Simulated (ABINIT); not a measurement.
## AlP (P6_3mc): G0W0 in ABINIT against the bands in the self-energy

Aim: move the bands in the self-energy of a G0W0 run on AlP (P6_3mc) over a wide range.

Method: LDA and many-body steps on it, plane waves, in ABINIT 10.8.3.

**1. Starting point**

Symmetry: P6_3mc, No. 186, hexagonal system. The conventional cell has a = 3.863 Å, b = 3.863 Å, c = 6.341 Å, α = 90.00°, β = 90.00°, γ = 120.00°. Nearest to Al lie 4 P at 2.37 to 2.38 Å. Nearest to P lie 4 Al at 2.37 to 2.38 Å. Farther neighbours are not listed.

The cell and positions are those that the Materials Project relaxed with its own functionals (PBE, PBE+U or r2SCAN), kept fixed. This is not the form that AlP usually takes at ambient conditions.

**2. Screening, 3×3×2 mesh, 194 bands, screening to 176.9 eV**

This step: ABINIT 10.8.3; RPA screening on LDA, plane waves, norm-conserving pseudopotentials.

The RPA dielectric matrix is built and inverted for each q.

run.abi reads:

```
acell 3*1.0 Angstrom
rprim 
  3.863482788917 0.000000000021 0.000000000000
  -1.931741394477 3.345874242275 0.000000000000
  0.000000000000 0.000000000000 6.341443150000
ntypat 2
znucl 13 15
natom 4
typat 1 1 2 2
xred 
  0.333333333333 0.666666666667 0.000069000000
  0.666666666667 0.333333333333 0.500069000000
  0.333333333333 0.666666666667 0.374931000000
  0.666666666667 0.333333333333 0.874931000000
pp_dirpath "pseudos"
pseudos "Al.upf, P.upf"
ecut 18
ngkpt 3 3 2
nshiftk 1
shiftk 0 0 0
kptopt 1
chksymbreak 0
istwfk *1
occopt 1
irdwfk 1
optdriver 3
nband 194
ecuteps 6.5
inclvkb 2
awtr 1
symchi 1
indata_prefix "in"
outdata_prefix "out"
tmpdata_prefix "tmp"
```

Started as:

```
OMP_NUM_THREADS=1 mpirun -n 4 abinit run.abi > log
```

Output:

```text
.Version 10.8.3 of ABINIT. v10.8.2 released Aug 2026.

 Symmetries : space group P6_3 m c (#186); Bravais hP (primitive hexag.)
[... echo of the input left out ...]
== DATASET  1 ==================================================================
-   mpi_nproc: 4, omp_nthreads: 1 (-1 if OMP is not activated)

--- !DatasetInfo
iteration_state: {dtset: 1, }
dimensions: {natom: 4, nkpt: 6, mband: 194, nsppol: 1, nspinor: 1, nspden: 1, mpw: 2040, }
cutoff_energies: {ecut:  18.0, pawecutdg:  -1.0, }
electrons: {nelect:   1.60000000E+01, charge:   0.00000000E+00, occopt:   1.00000000E+00, tsmear:   1.00000000E-02, }

 SCREENING: Calculation of the susceptibility and dielectric matrices

 Based on a program developped by R.W. Godby, V. Olevano, G. Onida, and L. Reining.
 Incorporated in ABINIT by V. Olevano, G.-M. Rignanese, and M. Torrent.
.Using double precision arithmetic ; gwpc =  8

[... cell and pseudopotentials left out ...]
--------------------------------------------------------------------------------

 ==== K-mesh for the wavefunctions ====
 Number of points in the irreducible wedge :     6
[... list of points left out ...]
 Together with 12 symmetry operations and time-reversal symmetry
 yields    18 points in the full Brillouin Zone.

 ==== Q-mesh for the screening function ====
 Number of points in the irreducible wedge :     6
[... list of points left out ...]
 Together with 12 symmetry operations and time-reversal symmetry
 yields    18 points in the full Brillouin Zone.

 setmesh: FFT mesh size selected  =    20x   20x   40
          total number of points  =        16000

 vcoul_init : cutoff-mode = AUXILIARY_FUNCTION
 q-points for optical limit:   1
     1)      0.000010    0.000020    0.000030

- screening: taking advantage of time-reversal symmetry
- Maximum band index for partially occupied states nbvw = 8
- Remaining bands to be divided among processors   nbcw = 186
- Number of bands treated by each node ~46

 Number of electrons calculated from density =   16.0000; Expected =   16.0000
 average of density, n =  0.028923
 r_s =    2.0209
 omega_plasma =   16.4051 [eV]

 calculating chi0 at frequencies [eV] :
  1    0.000000E+00    0.000000E+00
  2    0.000000E+00    1.640510E+01

--------------------------------------------------------------------------------
  q-point number  1        q = ( 0.000000, 0.000000, 0.000000) [r.l.u.]
--------------------------------------------------------------------------------
[... chi0 elements left out ...]
 For q-point:  0.000010 0.000020 0.000030
  dielectric constant =  11.8818
  dielectric constant without local fields =  13.5860

  Average fulfillment of the sum rule on Im[epsilon] for q-point    1 :     88.71  [%]
[... wings left out ...]
  q-point number  2        q = ( 0.333333, 0.000000, 0.000000) [r.l.u.]
--------------------------------------------------------------------------------
[... chi0 elements left out ...]
  Average fulfillment of the sum rule on Im[epsilon] for q-point    2 :     89.86  [%]

 [... 4 further q-points ...]
```

Run time: 14 s. Hardware: 4 MPI ranks of Arm Neoverse V2, shared host; peak memory 0.63 GiB; 55 s of CPU time.

This step gave:

- ε∞ with local fields, on this mesh, along the program's q direction: 11.88
- the same without local fields: 13.59
- plasma frequency: 16.41 eV
- plane waves in the screening matrix: 427

Local fields lower ε∞ by 13 %. On a Γ-centred mesh this coarse the value itself is usually too large, while a short band sum pulls it down.

**3. 16 bands**

This step: G0W0 on LDA, plane waves, norm-conserving pseudopotentials.

Changes to run.abi since step 2:

```diff
@@ -25,8 +25,17 @@
 irdwfk 1
-optdriver 3
-nband 194
+optdriver 4
+nband 16
+gwcalctyp 0
+ecutsigx 18
+symsigma 1
+nkptgw 2
+kptgw 
+  0.0000000000 0.0000000000 0.0000000000
+  0.3333333333 0.3333333333 0.0000000000
+bdgw 
+  7 10
+  6 11
 ecuteps 6.5
-inclvkb 2
-awtr 1
-symchi 1
+irdscr 1
+ppmodel 1
 indata_prefix "in"
```

Output:

```text
.Version 10.8.3 of ABINIT. v10.8.2 released Aug 2026.

 Symmetries : space group P6_3 m c (#186); Bravais hP (primitive hexag.)
[... echo of the input left out ...]
== DATASET  1 ==================================================================
-   mpi_nproc: 4, omp_nthreads: 1 (-1 if OMP is not activated)

--- !DatasetInfo
iteration_state: {dtset: 1, }
dimensions: {natom: 4, nkpt: 6, mband: 16, nsppol: 1, nspinor: 1, nspden: 1, mpw: 2040, }
cutoff_energies: {ecut:  18.0, pawecutdg:  -1.0, }
electrons: {nelect:   1.60000000E+01, charge:   0.00000000E+00, occopt:   1.00000000E+00, tsmear:   1.00000000E-02, }

 SIGMA: Calculation of the GW corrections

 Based on a program developped by R.W. Godby, V. Olevano, G. Onida, and L. Reining.
 Incorporated in ABINIT by V. Olevano, G.-M. Rignanese, and M. Torrent.
.Using double precision arithmetic ; gwpc =  8

[... cell and pseudopotentials left out ...]
--------------------------------------------------------------------------------

 ==== K-mesh for the wavefunctions ====
 Number of points in the irreducible wedge :     6
[... list of points left out ...]
 Together with 12 symmetry operations and time-reversal symmetry
 yields    18 points in the full Brillouin Zone.

 ==== Q-mesh for screening function ====
 Number of points in the irreducible wedge :     6
[... list of points left out ...]
 Together with 12 symmetry operations and time-reversal symmetry
 yields    18 points in the full Brillouin Zone.

 vcoul_init : cutoff-mode = AUXILIARY_FUNCTION
 q-points for optical limit:   1
     1)      0.000010    0.000020    0.000030
 setmesh: FFT mesh size selected  =    27x   27x   48
          total number of points  =        34992

 Number of electrons calculated from density =   16.0000; Expected =   16.0000
 average of density, n =  0.028923
 r_s =    2.0209
 omega_plasma =   16.4051 [eV]

 === KS Band Gaps ===
  >>>> For spin  1
   Minimum direct gap =   2.2566 [eV], located at k-point      :   0.0000  0.0000  0.0000
   Fundamental gap    =   2.1020 [eV], Top of valence bands at :   0.0000  0.0000  0.0000
                                       Bottom of conduction at :   0.3333  0.3333  0.0000
 SIGMA fundamental parameters:
 PLASMON POLE MODEL  1
 number of plane-waves for SigmaX                 1985
 number of plane-waves for SigmaC and W            427
 number of plane-waves for wavefunctions          1985
 number of bands                                    16
 number of independent spin polarizations            1
 number of spinorial components                      1
 number of k-points in IBZ                           6
 number of q-points in IBZ                           6
 number of symmetry operations                      12
 number of k-points in BZ                           18
 number of q-points in BZ                           18
 number of frequencies for dSigma/dE                 9
 frequency step for dSigma/dE [eV]                0.25
 number of omega for Sigma on real axis              0
 max omega for Sigma on real axis  [eV]           0.00
 zcut for avoiding poles [eV]                     0.10

 EPSILON^-1 parameters (SCR file):
 dimension of the eps^-1 matrix on file            427
 dimension of the eps^-1 matrix used               427
 number of plane-waves for wavefunctions          1985
 number of bands                                   194
 number of q-points in IBZ                           6
 number of frequencies                               2
 number of real frequencies                          1
 number of imag frequencies                          1

 matrix elements of self-energy operator (all in [eV])

 Perturbative Calculation

--- !SelfEnergy_ee
iteration_state: {dtset: 1, }
kpoint     : [   0.000,    0.000,    0.000, ]
spin       : 1
KS_gap     :    2.257
QP_gap     :    3.153
Delta_QP_KS:    0.897
data: !SigmaeeData |
     Band     E0 <VxcDFT>   SigX SigC(E0)      Z dSigC/dE  Sig(E)    E-E0       E
        7   4.125 -11.863 -14.118   3.400   0.795  -0.257 -10.952   0.911   5.036
        8   4.125 -11.863 -14.118   3.400   0.795  -0.257 -10.952   0.911   5.036
        9   6.382  -9.607  -5.102  -2.288   0.815  -0.227  -7.799   1.807   8.189
       10   7.173 -10.176  -5.506  -2.239   0.817  -0.224  -8.190   1.986   9.159

--- !SelfEnergy_ee
iteration_state: {dtset: 1, }
kpoint     : [   0.333,    0.333,    0.000, ]
spin       : 1
KS_gap     :    4.560
QP_gap     :    5.601
Delta_QP_KS:    1.041
data: !SigmaeeData |
     Band     E0 <VxcDFT>   SigX SigC(E0)      Z dSigC/dE  Sig(E)    E-E0       E
        6   1.501 -10.566 -13.352   3.409   0.776  -0.289 -10.083   0.483   1.984
        7   1.501 -10.566 -13.352   3.409   0.776  -0.289 -10.083   0.483   1.984
        8   1.667 -10.640 -13.428   3.423   0.777  -0.287 -10.146   0.493   2.161
        9   6.227  -8.291  -4.201  -2.230   0.825  -0.212  -6.756   1.534   7.762
       10  10.133 -10.702  -5.455  -2.241   0.812  -0.231  -8.261   2.441  12.574
       11  10.133 -10.702  -5.455  -2.241   0.812  -0.231  -8.261   2.441  12.574

== END DATASET(S) ==============================================================
================================================================================

 -outvars: echo values of variables after computation  --------
           etotal      0.0000000000E+00
            nband          16
             nkpt           6
          spgroup         186
 [... the other variables as echoed above ...]

 Calculation completed.
```

Wall time 3.9 s (4 MPI ranks); peak memory 0.57 GiB; 15 s of CPU time.

Numbers from this step:

- G0W0 gap on the points computed: 2.726 eV
- starting gap on the mesh: 2.102 eV
- k of the valence top: 0, 0, 0
- k of the conduction bottom: 0.3333, 0.3333, 0
- Z at the valence top: 0.795
- Z at the conduction bottom: 0.825
- least direct G0W0 gap on the computed points: 3.153 eV

**4. 24 bands**

Changes to run.abi since step 3:

```diff
@@ -26,3 +26,3 @@
 optdriver 4
-nband 16
+nband 24
 gwcalctyp 0
```

Output:

```text
.Version 10.8.3 of ABINIT. v10.8.2 released Aug 2026.

 Symmetries : space group P6_3 m c (#186); Bravais hP (primitive hexag.)
[... echo of the input left out ...]
== DATASET  1 ==================================================================
-   mpi_nproc: 4, omp_nthreads: 1 (-1 if OMP is not activated)

--- !DatasetInfo
iteration_state: {dtset: 1, }
dimensions: {natom: 4, nkpt: 6, mband: 24, nsppol: 1, nspinor: 1, nspden: 1, mpw: 2040, }
cutoff_energies: {ecut:  18.0, pawecutdg:  -1.0, }
electrons: {nelect:   1.60000000E+01, charge:   0.00000000E+00, occopt:   1.00000000E+00, tsmear:   1.00000000E-02, }

 SIGMA: Calculation of the GW corrections

 Based on a program developped by R.W. Godby, V. Olevano, G. Onida, and L. Reining.
 Incorporated in ABINIT by V. Olevano, G.-M. Rignanese, and M. Torrent.
.Using double precision arithmetic ; gwpc =  8

[... cell and pseudopotentials left out ...]
--------------------------------------------------------------------------------

 ==== K-mesh for the wavefunctions ====
 Number of points in the irreducible wedge :     6
[... list of points left out ...]
 Together with 12 symmetry operations and time-reversal symmetry
 yields    18 points in the full Brillouin Zone.

 ==== Q-mesh for screening function ====
 Number of points in the irreducible wedge :     6
[... list of points left out ...]
 Together with 12 symmetry operations and time-reversal symmetry
 yields    18 points in the full Brillouin Zone.

 vcoul_init : cutoff-mode = AUXILIARY_FUNCTION
 q-points for optical limit:   1
     1)      0.000010    0.000020    0.000030
 setmesh: FFT mesh size selected  =    27x   27x   48
          total number of points  =        34992

 Number of electrons calculated from density =   16.0000; Expected =   16.0000
[...]
number of omega for Sigma on real axis              0
 max omega for Sigma on real axis  [eV]           0.00
 zcut for avoiding poles [eV]                     0.10

 EPSILON^-1 parameters (SCR file):
 dimension of the eps^-1 matrix on file            427
 dimension of the eps^-1 matrix used               427
 number of plane-waves for wavefunctions          1985
 number of bands                                   194
 number of q-points in IBZ                           6
 number of frequencies                               2
 number of real frequencies                          1
 number of imag frequencies                          1

 matrix elements of self-energy operator (all in [eV])

 Perturbative Calculation

--- !SelfEnergy_ee
iteration_state: {dtset: 1, }
kpoint     : [   0.000,    0.000,    0.000, ]
spin       : 1
KS_gap     :    2.257
QP_gap     :    3.124
Delta_QP_KS:    0.867
data: !SigmaeeData |
     Band     E0 <VxcDFT>   SigX SigC(E0)      Z dSigC/dE  Sig(E)    E-E0       E
        7   4.125 -11.863 -14.118   2.773   0.782  -0.279 -11.458   0.405   4.530
        8   4.125 -11.863 -14.118   2.773   0.782  -0.279 -11.458   0.405   4.530
        9   6.382  -9.607  -5.102  -2.915   0.800  -0.250  -8.334   1.272   7.654
[...]
--- !SelfEnergy_ee
iteration_state: {dtset: 1, }
kpoint     : [   0.333,    0.333,    0.000, ]
spin       : 1
KS_gap     :    4.560
QP_gap     :    5.463
Delta_QP_KS:    0.903
data: !SigmaeeData |
     Band     E0 <VxcDFT>   SigX SigC(E0)      Z dSigC/dE  Sig(E)    E-E0       E
[...]
10  10.133 -10.702  -5.455  -3.213   0.785  -0.274  -9.105   1.597  11.730
       11  10.133 -10.702  -5.455  -3.213   0.785  -0.274  -9.105   1.597  11.730

== END DATASET(S) ==============================================================
================================================================================

 -outvars: echo values of variables after computation  --------
           etotal      0.0000000000E+00
            nband          24
             nkpt           6
          spgroup         186
 [... the other variables as echoed above ...]

 Calculation completed.
```

Wall time 4.9 s (4 MPI ranks); peak memory 0.58 GiB; 19 s of CPU time.

Numbers from this step:

| Item | Value |
| --- | --- |
| G0W0 gap on the points computed | 2.701 eV |
| starting gap on the mesh | 2.102 eV |
| k of the valence top | 0, 0, 0 |
| k of the conduction bottom | 0.3333, 0.3333, 0 |
| Z at the valence top | 0.782 |
| Z at the conduction bottom | 0.809 |
| least direct G0W0 gap on the computed points | 3.124 eV |

[end of part 1 of 2]

[Paths, hosts, dates, memory and timing lines, banners, echoed tables and standing remarks are left out of the program output.]

[Logs are printed without paths, hosts, clocks, repeated set-up lines and the standing remarks that a program may print on its own settings, such as how far it seeks lower states.]

[Runs of the session that timed out or met a known fault of the program may be left out.]

[Hosts, paths, dates, database ids (printed as entryN), source tags and the programs' standing remarks are cut or masked in the printed files.]

[G0W0 gaps are taken among the corrected bands and points alone; a level outside them can change the order at an edge.]

[Where the unnamed code stands beside ABINIT at settings called matched, ABINIT's density can come from a denser mesh and the files from another edition; pairs whose starting gaps differed by over 0.03 eV were left out, so agreement reads better than it is.]
